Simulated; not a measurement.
## Collinear magnetic orders of ZnCu

Wanted: the moments of ZnCu and the energy of each order that was tried.

Program: an electronic-structure code. Level of theory: PBE; plane-wave spin-polarised DFT, collinear, PAW, self-consistent single point; PAW set soft_1. Results are calculated unless marked as measured.

## (1) The structure

The structure is cubic, space group Pm-3m (No. 221). The conventional cell has a = 2.945 Å, b = 2.945 Å, c = 2.945 Å, α = 90.00°, β = 90.00°, γ = 90.00°. Zn has 8 Cu at 2.55 Å nearest. Nearest to Cu lie 8 Zn at 2.55 Å. Farther neighbours are not listed.

## (2) Order 1, typed as ferro +

The first start has every moment pointing the same way.

Contents of input.yaml:

```yaml
crystal:
  lattice:
    - [2.945, 0.0, 0.0]
    - [0.0, 2.945, 0.0]
    - [0.0, 0.0, 2.945]
  atoms:
    - { symbol: Zn, position: [0.5, 0.5, 0.5] }
    - { symbol: Cu, position: [0.0, 0.0, 0.0], spin: 0.5 }
magnetization:
  spin_polarized: true
kpoints:
  mp_grid: { grid: [10, 10, 10] }
hamiltonian:
  xc: pbe
  pseudopotentials: { kind: paw, paw: { folder: soft_1 } }
scf:
  occupations: { method: fermi_dirac, width: 0.05 }
  lower_state_search: "off"
checkpoint:
  write: ground.run
  compress: false
  write_wavefunctions: false
  write_every: 100000
```

Run with:

```sh
dft run input.yaml --threads 4 --pin off --max-ram 8192MiB --backend cpu --events-out ev --progress --plain --runs-dir out
```

Numbers of over 12 decimals in the logs are rounded to 6 here.

The program printed:

```text
Engine: dft, x86_64-unknown-linux-gnu
Pseudopotentials: kind: paw
Pseudopotential: Zn, paw, valence charge 12, recommended cutoff 420 eV (normal), soft_1/Zn.paw
Pseudopotential: Cu, paw, valence charge 19, recommended cutoff 420 eV (normal), soft_1/Cu.paw
Functional definition: PBE
  parameter kappa = 0.804
  parameter beta = 0.066725
  exchange = pbe_x(kappa = kappa, mu = beta*pi^2/3)
  correlation = pbe_c(beta = beta)
Crystal: 2 atoms, lattice volume = 25.542 Å³
Basis set: ecut = 420 eV, 485 PW (Γ)
Bands: 20, of which v1, the nominal top of the filled ones, is band 16 counted from 1 (15 counted from 0)
Symmetry: 48 space group operations
Space group: Pm-3m (ITA 221), of the structure as read, at distance tolerance 2.9e-5 Å
Magnetic group: BNS 221.92 (UNI 1594), of the structure as read, at distance tolerance 2.9e-5 Å
k-points: 56 of 1000
Non-local potential: Zn, projectors of the file, l = 0: 2, l = 1: 2, l = 2: 3, l = 3: 1
Non-local potential: Cu, projectors of the file, l = 0: 3, l = 1: 2, l = 2: 3, l = 3: 1
PAW form: soft (Blöchl's): semilocal exchange-correlation on the pseudo side does not see the compensation charge
PAW one-centre angular grid: Zn, 590 points (default); XC on 64 Gauss nodes
PAW one-centre angular grid: Cu, 590 points (default); XC on 64 Gauss nodes
Initial density: superposition of atomic densities (chi_scale 0.1, normalization cell)
Starting moments: Σ|m| = 0.5 μB on 1 of 2 sites
Initial wavefunctions: pseudopotential atomic-orbital guess
Functional: x = pbe(κ = 0.804, μ = 0.219515), c = pbe(β = 0.066725)
SCF iter   1: F=—  HF=-9945.442867 eV  |F-HF|=—  |Δ(HF+E_count)|=         —  Δρ=1.38e-1 (↑1.38e-1 ↓6.99e-2)  dr2=7.00e0  dr2_m=3.02e-1  M=0.127 μB ∫|m|=0.137 μB  β_m=0.30  ethr=3.10e-3  ⟨swp⟩=5.4  Hψ=10886  notcnv=0
preconditioner: auto → none  [metal: Δε(μ)=0.103 eV  Ē_g=11.917 eV  σ=0.050 eV  W_gap=0.46  n_scr=6 (ndim 8)  ℏωp=35.2 eV  f_vac=0.000  D(μ)=0.63/eV (n_scr^D=0)  sad-step TF]
SCF iter   2: F=—  HF=-9944.600341 eV  |F-HF|=—  |Δ(HF+E_count)|=   8.43e-1  Δρ=4.00e-2 (↑4.00e-2 ↓3.72e-2)  dr2=2.95e-1  dr2_m=2.70e-1  M=0.048 μB ∫|m|=0.062 μB  β_m=0.30  ethr=3.10e-3  ⟨swp⟩=2.0  Hψ=5339  notcnv=0  defer=33
SCF iter   3: F=—  HF=-9944.463812 eV  |F-HF|=—  |Δ(HF+E_count)|=   1.37e-1  Δρ=4.49e-2 (↑4.49e-2 ↓1.26e-2)  dr2=3.96e-1  dr2_m=1.43e-1  M=0.044 μB ∫|m|=0.053 μB  β_m=0.30  ethr=9.53e-4  ⟨swp⟩=2.8  Hψ=5166  notcnv=0  defer=36
SCF iter   4: F=—  HF=-9944.381361 eV  |F-HF|=—  |Δ(HF+E_count)|=   8.25e-2  Δρ=2.50e-2 (↑2.50e-2 ↓1.57e-2)  dr2=6.17e-2  dr2_m=8.64e-2  M=0.027 μB ∫|m|=0.039 μB  β_m=0.30  ethr=9.53e-4  ⟨swp⟩=2.0  Hψ=3268  notcnv=0  defer=35
SCF iter   5: F=—  HF=-9944.370679 eV  |F-HF|=—  |Δ(HF+E_count)|=   1.07e-2  Δρ=2.28e-2 (↑7.26e-3 ↓2.28e-2)  dr2=3.38e-2  dr2_m=5.13e-2  M=0.017 μB ∫|m|=0.028 μB  β_m=0.30  ethr=1.99e-4  ⟨swp⟩=2.6  Hψ=4442  notcnv=0  defer=35
SCF iter   6: F=—  HF=-9944.382879 eV  |F-HF|=—  |Δ(HF+E_count)|=   1.22e-2  Δρ=1.75e-2 (↑4.95e-3 ↓1.75e-2)  dr2=2.37e-2  dr2_m=2.87e-2  M=0.012 μB ∫|m|=0.022 μB  β_m=0.30  ethr=1.09e-4  ⟨swp⟩=1.2  Hψ=2859  notcnv=0  defer=35
Mixer restart at iter 6: flushing history
spin-set hold released at iteration 6 (site moments contracting): the magnetisation degrees of freedom join the quasi-Newton model from the next iteration; the mixer history was flushed
SCF iter   7: F=—  HF=-9944.385482 eV  |F-HF|=—  |Δ(HF+E_count)|=   2.60e-3  Δρ=8.45e-3 (↑8.45e-3 ↓8.19e-3)  dr2=9.45e-4  dr2_m=1.59e-2  M=0.009 μB ∫|m|=0.017 μB  β_m=0.48  ethr=7.64e-5  ⟨swp⟩=2.0  Hψ=3210  notcnv=0  defer=35
SCF iter   8: F=—  HF=-9944.394394 eV  |F-HF|=—  |Δ(HF+E_count)|=   8.91e-3  Δρ=1.30e-2 (↑4.14e-3 ↓1.30e-2)  dr2=4.35e-2  dr2_m=4.86e-3  M=0.004 μB ∫|m|=0.010 μB  β_m=0.48  ethr=3.05e-6  ⟨swp⟩=2.2  Hψ=4521  notcnv=0  defer=36
SCF iter   9: F=—  HF=-9944.388472 eV  |F-HF|=—  |Δ(HF+E_count)|=   5.92e-3  Δρ=5.51e-4 (↑5.51e-4 ↓4.04e-4)  dr2=1.55e-5  dr2_m=5.17e-5  M=-0.000 μB ∫|m|=0.002 μB  β_m=0.74  ethr=3.05e-6  ⟨swp⟩=2.0  Hψ=5271  notcnv=0  defer=37
SCF iter  10: F=—  HF=-9944.388485 eV  |F-HF|=—  |Δ(HF+E_count)|=   1.26e-5  Δρ=2.88e-4 (↑2.88e-4 ↓1.59e-4)  dr2=2.38e-5  dr2_m=2.24e-6  M=-0.000 μB ∫|m|=0.001 μB  β_m=0.82  ethr=5.02e-8  ⟨swp⟩=2.0  Hψ=3676  notcnv=0  defer=37
SCF iter  11: F=—  HF=-9944.388498 eV  |F-HF|=—  |Δ(HF+E_count)|=   1.26e-5  Δρ=2.81e-4 (↑2.74e-4 ↓2.81e-4)  dr2=4.07e-5  dr2_m=1.43e-7  M=-0.000 μB ∫|m|=0.000 μB  β_m=0.58  ethr=5.02e-8  ⟨swp⟩=2.1  Hψ=3554  notcnv=0  defer=37
iter 12 did not close the SCF: its close was put off for a magnetic moment that had not settled (scf_convergence_deferred on its scf_iter line)
SCF iter  12: F=-9944.388480 eV  HF=-9944.388480 eV  |F-HF|=7.73e-10  |Δ(HF+E_count)|=   1.73e-5  Δρ=1.18e-5 (↑1.18e-5 ↓7.08e-6)  dr2=2.94e-8  dr2_m=6.38e-9  M=-0.000 μB ∫|m|=0.000 μB  β_m=0.72  ethr=3.23e-10  ⟨swp⟩=2.0  Hψ=7670  notcnv=0
iter 13 did not close the SCF: its close was put off for a magnetic moment that had not settled (scf_convergence_deferred on its scf_iter line)
SCF iter  13: F=-9944.388480 eV  HF=-9944.388480 eV  |F-HF|=1.93e-10  |Δ(HF+E_count)|=   9.18e-9  Δρ=1.94e-6 (↑1.88e-6 ↓1.94e-6)  dr2=9.83e-10  dr2_m=4.18e-10  M=-0.000 μB ∫|m|=0.000 μB  β_m=0.82  ethr=9.48e-11  ⟨swp⟩=1.0  Hψ=5577  notcnv=0
SCF iter  14: F=-9944.388480 eV  HF=-9944.388480 eV  |F-HF|=3.27e-11  |Δ(HF+E_count)|=  8.88e-10  Δρ=3.25e-7 (↑2.20e-7 ↓3.25e-7)  dr2=6.35e-12  dr2_m=1.56e-11  M=-0.000 μB ∫|m|=0.000 μB  ethr=3.17e-12  ⟨swp⟩=1.0  Hψ=6167  notcnv=0
WARN: the starting moments were not kept: the SCF closed with an absolute magnetisation of 4.0e-6 μB, where they sum to 0.5 μB in size (1 site). That is at most 0.1 of that sum. Measured as dr2_m measures the in/out step, that magnetisation stands 4.9e-12 eV from none, at or under the dr2_threshold of 1.0e-7 eV: it is no larger than a step whose dr2_m would equal this threshold. The system may hold no moment; this SC [...]
SCF 1 converged in 14 iterations: F = -9944.388480 eV  dr2 = 6.35e-12
  greatest PAW one-centre occupation: 1.000 electrons in one spin orbital (limit 2), on the Cu atom at site 1 (counted from 0), in its partial waves of l = 0
SCF converged after 14 iterations
Magnetization: -0.0000 μB (15.5000 up, 15.5000 down)
Absolute magnetization: 0.0000 μB (∫|ρ↑−ρ↓|, with the PAW one-centre terms)
Spin contamination: 0.0000 ħ² per cell (⟨S²⟩ above its minimum at these occupations)
Per-site moments (μB) at R_I (Å): [(-7.868758527945556e-8, 1.052058), (-6.401121114039967e-8, 1.052058)]
Free energy (F): -9944.388480 eV
Harris-Foulkes:  -9944.388480 eV  (|F-HF|=3.27e-11)
Internal energy: -9944.383131 eV  (E = F + TS)
E sigma→0 (E₀):  -9944.385806 eV
Entropy (-TS):   -0.005349 eV (-2.675 meV/atom)
Fermi energy:    14.395167 eV
--- Per-component energies (eV) ---
  E_band       = -324.687662
  E_kinetic    = 409.730519
  E_local      = -6468.452232  (includes V_loc(G=0)·N_el)
  E_nonlocal   = 1707.054280
  E_hartree    = 2663.346854
  E_xc         = -148.119134
  E_vxc        = -141.085296  (∫ρ·V_xc dr)
  E_paw        = -3710.996624  (= ΣΔE_a)
  E_vpaw       = -1158.629326  (= ΣTr[D̂ρ^β])
  E_aug_tail   = 0.000916  (compensation charges beyond the density's cutoff)
  E_ewald      = -4396.947710
  E_smearing   = -0.005349  (= −TS)
  E_closure    = -0.000000  (closes the sum)
  Σ components = -9944.388480   (vs F -9944.388480, Δ=0.00e0)
```

Elapsed: 8.8 s, on 4 threads of Intel Xeon Platinum 8488C (Sapphire Rapids), shared host; peak memory 0.38 GiB.

In the SCF lines HF is the Harris–Foulkes energy and dr2 the Hartree energy of the density residual, in eV; the loop may stop once dr2 is under the threshold and the program's other checks hold. Hψ counts applications of the Hamiltonian.

The site moment vanishes on all atoms.

The run ends non-magnetic by the rule used here (no moment over 0.15 μB; the largest is 0.000).

## (3) Start 2: antiferro q=(1/2,1/2,1/2) +−

Wavevectors q are in fractions of the reciprocal vectors of the first cell as typed.

Now an order with opposed moments, at the same cutoff and smearing.

This order needs a doubled cell of 4 atoms.

input.yaml, the sections that differ from step 2:

```yaml
crystal:
  lattice:
    - [5.89, 0.0, 0.0]
    - [2.945, 2.945, 0.0]
    - [2.945, 0.0, 2.945]
  atoms:
    - { symbol: Zn, position: [0.75, 0.5, 0.5] }
    - { symbol: Zn, position: [0.25, 0.5, 0.5] }
    - { symbol: Cu, position: [0.0, 0.0, 0.0], spin: 0.5 }
    - { symbol: Cu, position: [0.5, 0.0, 0.0], spin: -0.5 }
kpoints:
  mp_grid: { grid: [5, 10, 10] }
output:
  write_density: true
  write_potential: true
  elf: true
  volumetric_format: npy
# magnetization, hamiltonian, scf, checkpoint: as in step 2
```

The program printed:

```text
[...]
Crystal: 4 atoms, lattice volume = 51.084 Å³
Basis set: ecut = 420 eV, 965 PW (Γ)
Bands: 38, of which v1, the nominal top of the filled ones, is band 31 counted from 1 (30 counted from 0)
Symmetry: 48 space group operations
[...]
k-points: 28 of 500
[...]
Starting moments: Σ|m| = 1 μB on 2 of 4 sites
Starting magnetic order: antiferromagnet; a translation exchanges its spin sublattices: spin-degenerate at every k-point
[...]
SCF iter   1: F=—  HF=-19890.882210 eV  |F-HF|=—  |Δ(HF+E_count)|=         —  Δρ=1.10e-1 (↑1.10e-1 ↓1.10e-1)  dr2=1.41e1  dr2_m=6.48e-1  M=0.000 μB ∫|m|=0.255 μB  β_m=0.30  ethr=3.10e-3  ⟨swp⟩=5.9  Hψ=4590  notcnv=0  defer=7
[...]
spin=Collinear: Kerker preconditioning applied to the charge; magnetization (m = ρ↑ − ρ↓) channel mixes plain (no charge-response kernel on spin).
SCF iter   2: F=—  HF=-19889.207709 eV  |F-HF|=—  |Δ(HF+E_count)|=    1.67e0  Δρ=3.82e-2 (↑3.82e-2 ↓3.82e-2)  dr2=5.86e-1  dr2_m=5.26e-1  M=0.000 μB ∫|m|=0.130 μB  β_m=0.30  ethr=3.10e-3  ⟨swp⟩=2.0  Hψ=2303  notcnv=0  defer=50
[...]
SCF iter  16: F=-19888.776965 eV  HF=-19888.776965 eV  |F-HF|=7.28e-12  |Δ(HF+E_count)|=   1.62e-9  Δρ=2.09e-7 (↑2.09e-7 ↓2.09e-7)  dr2=5.45e-11  dr2_m=7.13e-12  M=0.000 μB ∫|m|=0.000 μB  ethr=1.78e-12  ⟨swp⟩=1.0  Hψ=2823  notcnv=0
[...]
SCF 1 converged in 16 iterations: F = -19888.776965 eV  dr2 = 5.45e-11
[...]
SCF converged after 16 iterations
Magnetization: 0.0000 μB (31.0000 up, 31.0000 down)
Absolute magnetization: 0.0000 μB (∫|ρ↑−ρ↓|, with the PAW one-centre terms)
[...]
Per-site moments (μB) at R_I (Å): [(3.0410833613320582e-18, 1.052058), (-3.041083361332075e-18, 1.052058), (3.526474374601897e-8, 1.052058), (-3.526474374601897e-8, 1.052058)]
Free energy (F): -19888.776965 eV
[...]
Internal energy: -19888.766266 eV  (E = F + TS)
E sigma→0 (E₀):  -19888.771615 eV
Entropy (-TS):   -0.010698 eV (-2.675 meV/atom)
Fermi energy:    14.395166 eV
[...]
--- Band table (eV; the first three rows and the last of 56) ---
  k-point 0 ↑: bands = [... 27 lower, 11.8480, 11.8480, 18.1248, 18.6061, 18.6061, 18.6061, 18.8093, 18.8093, ... 3 higher]
  k-point 1 ↑: bands = [... 27 lower, 11.7519, 11.8461, 16.9211, 16.9211, 17.3352, 17.9286, 18.9448, 20.0670, ... 3 higher]
  k-point 2 ↑: bands = [... 27 lower, 11.5642, 11.8411, 15.3607, 15.3607, 16.4341, 16.6767, 17.1620, 21.5402, ... 3 higher]
  k-point 27 ↓: bands = [... 27 lower, 11.3673, 11.3831, 11.5019, 15.5698, 15.9096, 17.1654, 18.8690, 19.2811, ... 3 higher]
```

The job ended after 1.8 s (4 threads; peak memory 0.5 GiB).

The site moment vanishes on all atoms.

The run ends non-magnetic by the rule used here (no moment over 0.15 μB; the largest is 0.000).

## (4) Run 3 (antiferro q=(0,0,1/2) +−)

A self-consistent run from these starting moments shows which magnetic state they lead to.

The cell is doubled to 4 atoms to hold this order.

This run holds the same structure in another cell (a 5.890 → 2.945 Å, b 4.165 → 2.945 Å, c 4.165 → 5.890 Å, α 60.0 → 90.0°, β 45.0 → 90.0°, γ 45.0 → 90.0°).

input.yaml, the sections that differ from step 3:

```yaml
crystal:
  lattice:
    - [2.945, 0.0, 0.0]
    - [0.0, 2.945, 0.0]
    - [0.0, 0.0, 5.89]
  atoms:
    - { symbol: Zn, position: [0.5, 0.5, 0.25] }
    - { symbol: Zn, position: [0.5, 0.5, 0.75] }
    - { symbol: Cu, position: [0.0, 0.0, 0.0], spin: 0.5 }
    - { symbol: Cu, position: [0.0, 0.0, 0.5], spin: -0.5 }
kpoints:
  mp_grid: { grid: [10, 10, 5] }
# magnetization, hamiltonian, scf, checkpoint: as in step 3
# output: removed
```

The program printed:

```text
[...]
Crystal: 4 atoms, lattice volume = 51.084 Å³
Basis set: ecut = 420 eV, 967 PW (Γ)
Bands: 38, of which v1, the nominal top of the filled ones, is band 31 counted from 1 (30 counted from 0)
Symmetry: 16 space group operations
[...]
k-points: 63 of 500
[...]
Starting moments: Σ|m| = 1 μB on 2 of 4 sites
[...]
Per-site moments (μB) at R_I (Å): [(4.3097151453842215e-16, 1.052058), (-4.309714493687867e-16, 1.052058), (4.230677365643025e-7, 1.052058), (-4.230677365643025e-7, 1.052058)]
Free energy (F): -19888.776961 eV
[...]
Internal energy: -19888.766262 eV  (E = F + TS)
E sigma→0 (E₀):  -19888.771611 eV
Entropy (-TS):   -0.010698 eV (-2.675 meV/atom)
Fermi energy:    14.395173 eV
[...]
[key lines of the parts left out:]
SCF converged after 15 iterations
Magnetization: 0.0000 μB (31.0000 up, 31.0000 down)
```

The job ended after 3.2 s (4 threads; peak memory 0.54 GiB).

The site moment vanishes on all atoms.

The run ends non-magnetic by the rule used here (no moment over 0.15 μB; the largest is 0.000).

## (5) Start 4: antiferro q=(0,1/2,1/2) +−

The density is converged from the given moments; the state reached depends on that start.

The cell is doubled to 4 atoms to hold this order.

This run holds the same structure in another cell (b 2.945 → 5.890 Å, c 5.890 → 4.165 Å, α 90.0 → 45.0°).

input.yaml, the sections that differ from step 4:

```yaml
crystal:
  lattice:
    - [2.945, 0.0, 0.0]
    - [0.0, 5.89, 0.0]
    - [0.0, 2.945, 2.945]
  atoms:
    - { symbol: Zn, position: [0.5, 0.0, 0.5] }
    - { symbol: Zn, position: [0.5, 0.5, 0.5] }
    - { symbol: Cu, position: [0.0, 0.0, 0.0], spin: 0.5 }
    - { symbol: Cu, position: [0.0, 0.5, 0.0], spin: -0.5 }
kpoints:
  mp_grid: { grid: [10, 5, 10] }
# magnetization, hamiltonian, scf, checkpoint: as in step 4
```

The program printed:

```text
[...]
Crystal: 4 atoms, lattice volume = 51.084 Å³
Basis set: ecut = 420 eV, 985 PW (Γ)
Bands: 38, of which v1, the nominal top of the filled ones, is band 31 counted from 1 (30 counted from 0)
Symmetry: 16 space group operations
[...]
k-points: 72 of 500
[...]
Starting moments: Σ|m| = 1 μB on 2 of 4 sites
[...]
Per-site moments (μB) at R_I (Å): [(-8.906116054365266e-17, 1.052058), (8.906116054365266e-17, 1.052058), (1.0813038346766876e-7, 1.052058), (-1.0813038346766876e-7, 1.052058)]
Free energy (F): -19888.776962 eV
[...]
Internal energy: -19888.766264 eV  (E = F + TS)
E sigma→0 (E₀):  -19888.771613 eV
Entropy (-TS):   -0.010698 eV (-2.675 meV/atom)
Fermi energy:    14.395166 eV
[...]
[key lines of the parts left out:]
SCF converged after 16 iterations
Magnetization: 0.0000 μB (31.0000 up, 31.0000 down)
```

Wall time 4 s (4 threads); peak memory 0.56 GiB; 14 s of CPU time.

The run ends non-magnetic by the rule used here (no moment over 0.15 μB; the largest is 0.000).

## (6) Outcome

| Quantity | Value |
| --- | --- |
| lowest state found | non-magnetic |
| starts that kept a moment | 0 of 4 |

**Reading.** None of the 4 starts keeps a moment, so these runs find no magnetism at this level; orders in larger cells may still exist. The runs' energies spread over under 0.001 meV an atom.

To bear in mind: Only free energies at a smearing of 0.05 eV are compared; with states at the Fermi level the differences shift at zero width. Only 1 distinct end states were reached, which is no proof of the ground state: further patterns and wavevectors are not in the ranking. The cell is a database entry; whether it is the phase that this substance takes at low temperature was not checked, so the results belong to this structure alone. The program's own search for lower states was off in the run that this rests on.

[Logs and program files are shortened in this print: banners, set-up blocks, solver, clock and traceback lines can be left out without a mark of their own.]

[Logs are printed without paths, hosts, clocks, repeated set-up lines and the standing remarks that a program may print on its own settings, such as how far it seeks lower states.]

[Hosts, paths, dates, database ids (printed as entryN), source tags and the programs' standing remarks are cut or masked in the printed files.]

[Where a cell is said to come from a database of computed structures, the database is the Materials Project.]
